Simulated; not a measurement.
# Calculated records

```cif
data_kznf3
_symmetry_space_group_name_H-M 'Pm-3m'
_symmetry_Int_Tables_number 221
_cell_length_a 3.9732
_cell_length_b 3.9732
_cell_length_c 3.9732
_cell_angle_alpha 90.000
_cell_angle_beta 90.000
_cell_angle_gamma 90.000
_cell_volume 62.72
loop_
_atom_site_label
_atom_site_type_symbol
_atom_site_symmetry_multiplicity
_atom_site_Wyckoff_symbol
_atom_site_fract_x
_atom_site_fract_y
_atom_site_fract_z
_atom_site_occupancy
K1 K 1 a 0.00000 0.00000 0.00000 1
Zn1 Zn 1 b 0.50000 0.50000 0.50000 1
F1 F 3 c 0.50000 0.50000 0.00000 1
_calc_subject 'KZnF3 (Pm-3m): relaxing the cell for a phonon run'
_calc_method 'DFT LDA, scalar-relativistic, plane waves, PAW'
_calc_program 'unnamed code'
_calc_settings_of_one_run 'cutoff 420 eV, 8×8×8 k-mesh, fixed occupations'
_calc_cost '3 runs, 38 s in all on 4 threads of Arm Neoverse N1, shared host (the runs of this entry)'
_calc_space_group_after_relaxation_within_0p01_a 'Pm-3m'
_calc_lattice_constant_a '3.973 Å'
_calc_lattice_constant_b '3.973 Å'
_calc_lattice_constant_c '3.973 Å'
_calc_volume_per_atom '12.5 Å³'
_calc_gap_on_the_k_mesh '3.79 eV'
```

[Logs are printed without paths, hosts, clocks, repeated set-up lines and the standing remarks that a program may print on its own settings, such as how far it seeks lower states.]

[Hosts, paths, dates, database ids (printed as entryN), source tags and the programs' standing remarks are cut or masked in the printed files.]
